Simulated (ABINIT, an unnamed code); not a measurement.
## How the form of the self-energy moves the gap of CaO2 (I4/mmm)

Aim: compare treatments of exchange, screening and correlation for the gap of CaO2 (I4/mmm).

Method: PBEsol and many-body steps on it, plane waves, in ABINIT 10.8.3.

### 1. The structure

It takes space group I4/mmm (No. 139, tetragonal). Conventional cell: a = 3.280 Å, b = 3.280 Å, c = 6.715 Å, α = 90.00°, β = 90.00°, γ = 90.00°. Ca has 10 O at 2.44 to 2.61 Å nearest. Nearest to O lie 1 O at 1.50 Å and 5 Ca at 2.44 to 2.61 Å. Farther neighbours and most contacts between anions are not listed.

Coordinates:

```cif
data_structure
_symmetry_space_group_name_H-M 'I4/mmm'
_symmetry_Int_Tables_number 139
_cell_length_a 3.2802
_cell_length_b 3.2802
_cell_length_c 6.7151
_cell_angle_alpha 90.000
_cell_angle_beta 90.000
_cell_angle_gamma 90.000
_cell_volume 72.25
loop_
_atom_site_label
_atom_site_type_symbol
_atom_site_symmetry_multiplicity
_atom_site_Wyckoff_symbol
_atom_site_fract_x
_atom_site_fract_y
_atom_site_fract_z
_atom_site_occupancy
Ca1 Ca 2 b 0.50000 0.50000 0.00000 1
O1 O 4 e 0.50000 0.50000 0.38795 1
```

The cell and positions are those that the Materials Project relaxed with its own functionals (PBE, PBE+U or r2SCAN), kept fixed.

### 2. Empty states on the mesh, 4×4×4 mesh, 77 bands

This step: ABINIT 10.8.3; DFT, PBEsol, plane waves, norm-conserving pseudopotentials.

The sums over transitions need many empty states on a uniform mesh; this step solves for them.

run.abi reads:

```
acell 3*1.0 Angstrom
rprim 
  -1.640122151100 1.640122151100 3.357568460000
  1.640122151100 -1.640122151100 3.357568460000
  1.640122151100 1.640122151100 -3.357568460000
ntypat 2
znucl 20 8
natom 3
typat 1 2 2
xred 
  0.500000000000 0.500000000000 0.000000000000
  0.887950980000 0.887950980000 0.000000000000
  0.112049020000 0.112049020000 0.000000000000
pp_dirpath "pseudos"
pseudos "Ca.upf, O.upf"
ecut 36
ngkpt 4 4 4
nshiftk 1
shiftk 0 0 0
kptopt 1
chksymbreak 0
irdden 1
istwfk *1
nband 77
prtvol 0
optdriver 6
gwr_task "HDIAGO"
paral_kgb 0
occopt 1
indata_prefix "in"
outdata_prefix "out"
tmpdata_prefix "tmp"
```

The run is started by

```
$ OMP_NUM_THREADS=1 mpirun -n 4 abinit run.abi > log
```

Output:

```text
.Version 10.8.3 of ABINIT. v10.8.2 released Aug 2026.

 Symmetries : space group I4/m m m (#139); Bravais tI (body-center tetrag.)
[... echo of the input left out ...]
== DATASET  1 ==================================================================
-   mpi_nproc: 4, omp_nthreads: 1 (-1 if OMP is not activated)

--- !DatasetInfo
iteration_state: {dtset: 1, }
dimensions: {natom: 3, nkpt: 13, mband: 77, nsppol: 1, nspinor: 1, nspden: 1, mpw: 2540, }
cutoff_energies: {ecut:  36.0, pawecutdg:  -1.0, }
[...]
Indirect band gap semiconductor
 Fundamental gap:     2.935 (eV)
   VBM:     5.158 (eV) at k: [ 5.0000E-01,  5.0000E-01,  5.0000E-01]
   CBM:     8.093 (eV) at k: [-2.5000E-01, -2.5000E-01,  2.5000E-01]
 Direct gap:         2.936 (eV) at k: [ 5.0000E-01,  5.0000E-01,  5.0000E-01]

== END DATASET(S) ==============================================================
================================================================================

 -outvars: echo values of variables after computation  --------
           etotal      0.0000000000E+00
            nband          77
             nkpt          13
          spgroup         139
 [... the other variables as echoed above ...]

 Calculation completed.
```

Run time: 46 s. Hardware: 4 MPI ranks of Arm Neoverse V2, shared host; peak memory 1.6 GiB.

This step gave:

| Item | Value |
| --- | --- |
| gap | 2.935 eV |
| k of the valence top | 0.5, 0.5, 0.5 |
| k of the conduction bottom | -0.25, -0.25, 0.25 |
| least direct gap | 2.936 eV |
| k points computed | 13 |
| lowest point of the top converged band, above the valence top | 66.9333 eV |

On this mesh the gap is 2.935 eV.

The density comes from a self-consistent run that is not shown.

### 3. Screening, 4×4×4 mesh, 34 bands, screening to 114.3 eV

The RPA dielectric matrix is built and inverted for each q.

This step: RPA screening on PBEsol, plane waves, norm-conserving pseudopotentials.

Changes to run.abi since step 2:

```diff
@@ -21,10 +21,11 @@
 chksymbreak 0
-irdden 1
 istwfk *1
-nband 77
-prtvol 0
-optdriver 6
-gwr_task "HDIAGO"
-paral_kgb 0
 occopt 1
+irdwfk 1
+optdriver 3
+nband 34
+ecuteps 4.2
+inclvkb 2
+awtr 1
+symchi 1
 indata_prefix "in"
```

Output:

```text
.Version 10.8.3 of ABINIT. v10.8.2 released Aug 2026.

 Symmetries : space group I4/m m m (#139); Bravais tI (body-center tetrag.)
[... echo of the input left out ...]
== DATASET  1 ==================================================================
-   mpi_nproc: 4, omp_nthreads: 1 (-1 if OMP is not activated)

--- !DatasetInfo
iteration_state: {dtset: 1, }
dimensions: {natom: 3, nkpt: 13, mband: 34, nsppol: 1, nspinor: 1, nspden: 1, mpw: 2540, }
cutoff_energies: {ecut:  36.0, pawecutdg:  -1.0, }
electrons: {nelect:   2.20000000E+01, charge:   0.00000000E+00, occopt:   1.00000000E+00, tsmear:   1.00000000E-02, }

 SCREENING: Calculation of the susceptibility and dielectric matrices

 Based on a program developped by R.W. Godby, V. Olevano, G. Onida, and L. Reining.
 Incorporated in ABINIT by V. Olevano, G.-M. Rignanese, and M. Torrent.
.Using double precision arithmetic ; gwpc =  8

[... cell and pseudopotentials left out ...]
--------------------------------------------------------------------------------

 ==== K-mesh for the wavefunctions ====
 Number of points in the irreducible wedge :    13
[... list of points left out ...]
 Together with 16 symmetry operations and time-reversal symmetry
 yields    64 points in the full Brillouin Zone.

 ==== Q-mesh for the screening function ====
 Number of points in the irreducible wedge :    13
[... list of points left out ...]
 Together with 16 symmetry operations and time-reversal symmetry
 yields    64 points in the full Brillouin Zone.

 setmesh: FFT mesh size selected  =    72x   72x   72
          total number of points  =       373248

 vcoul_init : cutoff-mode = AUXILIARY_FUNCTION
 q-points for optical limit:   1
     1)      0.000010    0.000020    0.000030

- screening: taking advantage of time-reversal symmetry
- Maximum band index for partially occupied states nbvw = 11
- Remaining bands to be divided among processors   nbcw = 23
- Number of bands treated by each node ~5

 Number of electrons calculated from density =   22.0000; Expected =   22.0000
 average of density, n =  0.090238
 r_s =    1.3831
 omega_plasma =   28.9768 [eV]

 calculating chi0 at frequencies [eV] :
  1    0.000000E+00    0.000000E+00
  2    0.000000E+00    2.897677E+01

--------------------------------------------------------------------------------
  q-point number  1        q = ( 0.000000, 0.000000, 0.000000) [r.l.u.]
--------------------------------------------------------------------------------
[... chi0 elements left out ...]
 For q-point:  0.000010 0.000020 0.000030
  dielectric constant =   3.3254
  dielectric constant without local fields =   3.5928

  Average fulfillment of the sum rule on Im[epsilon] for q-point    1 :     32.21  [%]
[... wings left out ...]
  q-point number  2        q = ( 0.250000, 0.000000, 0.000000) [r.l.u.]
--------------------------------------------------------------------------------
[... chi0 elements left out ...]
  Average fulfillment of the sum rule on Im[epsilon] for q-point    2 :     52.86  [%]

 [... 11 further q-points ...]
```

The job ended after 2.1 min (4 MPI ranks; peak memory 5.7 GiB; 8.3 min of CPU time).

Numbers from this step:

```
ε∞ with local fields, on this mesh, along the program's q direction : 3.325
the same without local fields                                       : 3.593
plasma frequency                                                    : 28.98 eV
plane waves in the screening matrix                                 : 105
```

Local fields lower ε∞ by 7 %. On a Γ-centred mesh this coarse the value itself is usually too large, while a short band sum pulls it down.

### 4. G0W0, Godby-Needs plasmon pole

The self-energy is evaluated for the states that the input lists, and the levels follow from it, in one-shot runs by the linearised quasiparticle equation.

This step: G0W0 on PBEsol, plane waves, norm-conserving pseudopotentials.

Changes to run.abi since step 3:

```diff
@@ -24,8 +24,19 @@
 irdwfk 1
-optdriver 3
+optdriver 4
 nband 34
+gwcalctyp 0
+ecutsigx 36
+symsigma 1
+nkptgw 3
+kptgw 
+  0.5000000000 0.5000000000 0.5000000000
+  -0.2500000000 -0.2500000000 0.2500000000
+  0.0000000000 0.0000000000 0.0000000000
+bdgw 
+  10 13
+  10 13
+  10 13
 ecuteps 4.2
-inclvkb 2
-awtr 1
-symchi 1
+irdscr 1
+ppmodel 1
 indata_prefix "in"
```

Output:

```text
.Version 10.8.3 of ABINIT. v10.8.2 released Aug 2026.

 Symmetries : space group I4/m m m (#139); Bravais tI (body-center tetrag.)
[... echo of the input left out ...]
== DATASET  1 ==================================================================
-   mpi_nproc: 4, omp_nthreads: 1 (-1 if OMP is not activated)

--- !DatasetInfo
iteration_state: {dtset: 1, }
dimensions: {natom: 3, nkpt: 13, mband: 34, nsppol: 1, nspinor: 1, nspden: 1, mpw: 2540, }
cutoff_energies: {ecut:  36.0, pawecutdg:  -1.0, }
electrons: {nelect:   2.20000000E+01, charge:   0.00000000E+00, occopt:   1.00000000E+00, tsmear:   1.00000000E-02, }

 SIGMA: Calculation of the GW corrections

 Based on a program developped by R.W. Godby, V. Olevano, G. Onida, and L. Reining.
 Incorporated in ABINIT by V. Olevano, G.-M. Rignanese, and M. Torrent.
.Using double precision arithmetic ; gwpc =  8

[... cell and pseudopotentials left out ...]
--------------------------------------------------------------------------------

 ==== K-mesh for the wavefunctions ====
 Number of points in the irreducible wedge :    13
[... list of points left out ...]
 Together with 16 symmetry operations and time-reversal symmetry
 yields    64 points in the full Brillouin Zone.

 ==== Q-mesh for screening function ====
 Number of points in the irreducible wedge :    13
[... list of points left out ...]
 Together with 16 symmetry operations and time-reversal symmetry
 yields    64 points in the full Brillouin Zone.

 vcoul_init : cutoff-mode = AUXILIARY_FUNCTION
 q-points for optical limit:   1
     1)      0.000010    0.000020    0.000030
 setmesh: FFT mesh size selected  =   120x  120x  120
          total number of points  =      1728000

 Number of electrons calculated from density =   22.0000; Expected =   22.0000
 average of density, n =  0.090238
 r_s =    1.3831
 omega_plasma =   28.9768 [eV]

 === KS Band Gaps ===
  >>>> For spin  1
   Minimum direct gap =   2.9358 [eV], located at k-point      :   0.5000  0.5000  0.5000
   Fundamental gap    =   2.9348 [eV], Top of valence bands at :   0.5000  0.5000  0.5000
                                       Bottom of conduction at :  -0.2500 -0.2500  0.2500
 SIGMA fundamental parameters:
 PLASMON POLE MODEL  1
 number of plane-waves for SigmaX                 2525
 number of plane-waves for SigmaC and W            105
 number of plane-waves for wavefunctions          2525
 number of bands                                    34
 number of independent spin polarizations            1
 number of spinorial components                      1
 number of k-points in IBZ                          13
 number of q-points in IBZ                          13
 number of symmetry operations                      16
 number of k-points in BZ                           64
 number of q-points in BZ                           64
 number of frequencies for dSigma/dE                 9
 frequency step for dSigma/dE [eV]                0.25
 number of omega for Sigma on real axis              0
 max omega for Sigma on real axis  [eV]           0.00
 zcut for avoiding poles [eV]                     0.10

 EPSILON^-1 parameters (SCR file):
 dimension of the eps^-1 matrix on file            105
 dimension of the eps^-1 matrix used               105
 number of plane-waves for wavefunctions          2525
 number of bands                                    34
 number of q-points in IBZ                          13
 number of frequencies                               2
 number of real frequencies                          1
 number of imag frequencies                          1

 matrix elements of self-energy operator (all in [eV])

 Perturbative Calculation

--- !SelfEnergy_ee
iteration_state: {dtset: 1, }
kpoint     : [   0.500,    0.500,    0.500, ]
spin       : 1
KS_gap     :    2.936
QP_gap     :    5.807
Delta_QP_KS:    2.872
data: !SigmaeeData |
     Band     E0 <VxcDFT>   SigX SigC(E0)      Z dSigC/dE  Sig(E)    E-E0       E
       10   5.158 -20.226 -25.887   5.021   0.797  -0.255 -20.736  -0.510   4.648
       11   5.158 -20.226 -25.887   5.021   0.797  -0.255 -20.736  -0.510   4.648
       12   8.094 -17.996 -11.681  -3.391   0.808  -0.238 -15.634   2.362  10.455
       13   8.174 -12.356  -6.121  -3.488   0.860  -0.163  -9.994   2.361  10.536

--- !SelfEnergy_ee
iteration_state: {dtset: 1, }
kpoint     : [  -0.250,   -0.250,    0.250, ]
spin       : 1
KS_gap     :    3.467
QP_gap     :    6.497
Delta_QP_KS:    3.030
data: !SigmaeeData |
     Band     E0 <VxcDFT>   SigX SigC(E0)      Z dSigC/dE  Sig(E)    E-E0       E
       10   4.626 -19.468 -25.190   4.965   0.798  -0.253 -20.072  -0.604   4.021
       11   4.626 -19.468 -25.190   4.965   0.798  -0.253 -20.072  -0.604   4.021
[...]
--- !SelfEnergy_ee
iteration_state: {dtset: 1, }
kpoint     : [   0.000,    0.000,    0.000, ]
spin       : 1
KS_gap     :    4.770
QP_gap     :    8.097
Delta_QP_KS:    3.327
data: !SigmaeeData |
     Band     E0 <VxcDFT>   SigX SigC(E0)      Z dSigC/dE  Sig(E)    E-E0       E
[...]
11   4.019 -18.590 -24.397   4.903   0.799  -0.252 -19.312  -0.722   3.297
       12   8.788 -13.094  -6.455  -3.597   0.856  -0.168 -10.489   2.605  11.394
       13   9.572 -20.399 -12.835  -3.859   0.795  -0.257 -17.452   2.947  12.519

== END DATASET(S) ==============================================================
================================================================================

 -outvars: echo values of variables after computation  --------
           etotal      0.0000000000E+00
            nband          34
             nkpt          13
          spgroup         139
 [... the other variables as echoed above ...]

 Calculation completed.
```

The job ended after 34 s (4 MPI ranks; peak memory 7.8 GiB).

This step gave:

- G0W0 gap on the points computed: 5.807 eV
- starting gap on the mesh: 2.935 eV
- k of the valence top: 0.5, 0.5, 0.5
- k of the conduction bottom: 0.5, 0.5, 0.5
- Z at the valence top: 0.797
- Z at the conduction bottom: 0.808
- least direct G0W0 gap on the computed points: 5.807 eV

The gap on the mesh goes from 2.93 eV to 5.81 eV, a correction of +2.87 eV.

### 5. G0W0, Hybertsen-Louie plasmon pole

Changes to run.abi since step 4:

```diff
@@ -40,3 +40,3 @@
 irdscr 1
-ppmodel 1
+ppmodel 2
 indata_prefix "in"
```

Output:

```text
.Version 10.8.3 of ABINIT. v10.8.2 released Aug 2026.

 Symmetries : space group I4/m m m (#139); Bravais tI (body-center tetrag.)
[... echo of the input left out ...]
== DATASET  1 ==================================================================
-   mpi_nproc: 4, omp_nthreads: 1 (-1 if OMP is not activated)

--- !DatasetInfo
iteration_state: {dtset: 1, }
dimensions: {natom: 3, nkpt: 13, mband: 34, nsppol: 1, nspinor: 1, nspden: 1, mpw: 2540, }
cutoff_energies: {ecut:  36.0, pawecutdg:  -1.0, }
electrons: {nelect:   2.20000000E+01, charge:   0.00000000E+00, occopt:   1.00000000E+00, tsmear:   1.00000000E-02, }

 SIGMA: Calculation of the GW corrections

 Based on a program developped by R.W. Godby, V. Olevano, G. Onida, and L. Reining.
 Incorporated in ABINIT by V. Olevano, G.-M. Rignanese, and M. Torrent.
.Using double precision arithmetic ; gwpc =  8

[... cell and pseudopotentials left out ...]
--------------------------------------------------------------------------------

 ==== K-mesh for the wavefunctions ====
 Number of points in the irreducible wedge :    13
[... list of points left out ...]
 Together with 16 symmetry operations and time-reversal symmetry
 yields    64 points in the full Brillouin Zone.

 ==== Q-mesh for screening function ====
 Number of points in the irreducible wedge :    13
[... list of points left out ...]
 Together with 16 symmetry operations and time-reversal symmetry
 yields    64 points in the full Brillouin Zone.

 vcoul_init : cutoff-mode = AUXILIARY_FUNCTION
 q-points for optical limit:   1
     1)      0.000010    0.000020    0.000030
 setmesh: FFT mesh size selected  =   120x  120x  120
          total number of points  =      1728000

 Number of electrons calculated from density =   22.0000; Expected =   22.0000
[...]
number of plane-waves for wavefunctions          2525
 number of bands                                    34
 number of q-points in IBZ                          13
 number of frequencies                               2
 number of real frequencies                          1
 number of imag frequencies                          1

 matrix elements of self-energy operator (all in [eV])

 Perturbative Calculation

--- !SelfEnergy_ee
iteration_state: {dtset: 1, }
kpoint     : [   0.500,    0.500,    0.500, ]
spin       : 1
KS_gap     :    2.936
QP_gap     :    6.596
Delta_QP_KS:    3.660
data: !SigmaeeData |
     Band     E0 <VxcDFT>   SigX SigC(E0)      Z dSigC/dE  Sig(E)    E-E0       E
       10   5.158 -20.226 -25.887   4.631   0.866  -0.154 -21.118  -0.893   4.265
       11   5.158 -20.226 -25.887   4.631   0.866  -0.154 -21.118  -0.893   4.265
       12   8.094 -17.996 -11.681  -3.147   0.874  -0.145 -15.229   2.768  10.861
[...]
--- !SelfEnergy_ee
iteration_state: {dtset: 1, }
kpoint     : [  -0.250,   -0.250,    0.250, ]
spin       : 1
KS_gap     :    3.467
QP_gap     :    7.260
Delta_QP_KS:    3.793
data: !SigmaeeData |
     Band     E0 <VxcDFT>   SigX SigC(E0)      Z dSigC/dE  Sig(E)    E-E0       E
[...]
--- !SelfEnergy_ee
iteration_state: {dtset: 1, }
kpoint     : [   0.000,    0.000,    0.000, ]
spin       : 1
KS_gap     :    4.770
QP_gap     :    8.466
Delta_QP_KS:    3.696
data: !SigmaeeData |
     Band     E0 <VxcDFT>   SigX SigC(E0)      Z dSigC/dE  Sig(E)    E-E0       E
[...]
12   8.788 -13.094  -6.455  -3.806   0.896  -0.116 -10.557   2.537  11.326
       13   9.572 -20.399 -12.835  -3.318   0.864  -0.158 -16.731   3.668  13.240

== END DATASET(S) ==============================================================
================================================================================

 -outvars: echo values of variables after computation  --------
           etotal      0.0000000000E+00
            nband          34
             nkpt          13
          spgroup         139
 [... the other variables as echoed above ...]

 Calculation completed.
```

Elapsed: 33 s, on 4 MPI ranks; peak memory 7.9 GiB; 2.2 min of CPU time.

This step gave:

- G0W0 gap on the points computed: 6.184 eV
- starting gap on the mesh: 2.935 eV
- k of the valence top: 0.5, 0.5, 0.5
- k of the conduction bottom: 0.5, 0.5, 0.5
- Z at the valence top: 0.866
- Z at the conduction bottom: 0.897
- least direct G0W0 gap on the computed points: 6.184 eV

Against G0W0 in ABINIT (4×4×4 mesh, 34 bands, screening to 114.3 eV, Godby-Needs plasmon pole), the gap moves by +0.377 eV.

### 6. G0W0, von der Linden-Horsch plasmon pole

Changes to run.abi since step 5:

```diff
@@ -40,3 +40,3 @@
 irdscr 1
-ppmodel 2
+ppmodel 3
 indata_prefix "in"
```

Output:

```text
.Version 10.8.3 of ABINIT. v10.8.2 released Aug 2026.

 Symmetries : space group I4/m m m (#139); Bravais tI (body-center tetrag.)
[... echo of the input left out ...]
== DATASET  1 ==================================================================
-   mpi_nproc: 4, omp_nthreads: 1 (-1 if OMP is not activated)

--- !DatasetInfo
iteration_state: {dtset: 1, }
dimensions: {natom: 3, nkpt: 13, mband: 34, nsppol: 1, nspinor: 1, nspden: 1, mpw: 2540, }
cutoff_energies: {ecut:  36.0, pawecutdg:  -1.0, }
[...]
Band     E0 <VxcDFT>   SigX SigC(E0)      Z dSigC/dE  Sig(E)    E-E0       E
[...]
12   8.788 -13.094  -6.455  -3.727   0.914  -0.094 -10.432   2.662  11.451
       13   9.572 -20.399 -12.835  -3.664   0.863  -0.158 -17.031   3.368  12.940

== END DATASET(S) ==============================================================
================================================================================

 -outvars: echo values of variables after computation  --------
           etotal      0.0000000000E+00
            nband          34
             nkpt          13
          spgroup         139
 [... the other variables as echoed above ...]

 Calculation completed.
```

Wall time 33 s (4 MPI ranks); peak memory 7.9 GiB.

Numbers from this step:

| Item | Value |
| --- | --- |
| G0W0 gap on the points computed | 5.916 eV |
| starting gap on the mesh | 2.935 eV |
| k of the valence top | 0.5, 0.5, 0.5 |
| k of the conduction bottom | 0.5, 0.5, 0.5 |
| least direct G0W0 gap on the computed points | 5.916 eV |

Against G0W0 in ABINIT (4×4×4 mesh, 34 bands, screening to 114.3 eV, Godby-Needs plasmon pole), the gap moves by +0.109 eV.

[end of part 1 of 2]

[Paths, hosts, dates, memory and timing lines, banners, echoed tables and standing remarks are left out of the program output.]

[Logs are printed without paths, hosts, clocks, repeated set-up lines and the standing remarks that a program may print on its own settings, such as how far it seeks lower states.]

[Runs of the session that timed out or met a known fault of the program may be left out.]

[Hosts, paths, dates, database ids (printed as entryN), source tags and the programs' standing remarks are cut or masked in the printed files.]

[G0W0 gaps are taken among the corrected bands and points alone; a level outside them can change the order at an edge.]

[Where the unnamed code stands beside ABINIT at settings called matched, ABINIT's density can come from a denser mesh and the files from another edition; pairs whose starting gaps differed by over 0.03 eV were left out, so agreement reads better than it is.]
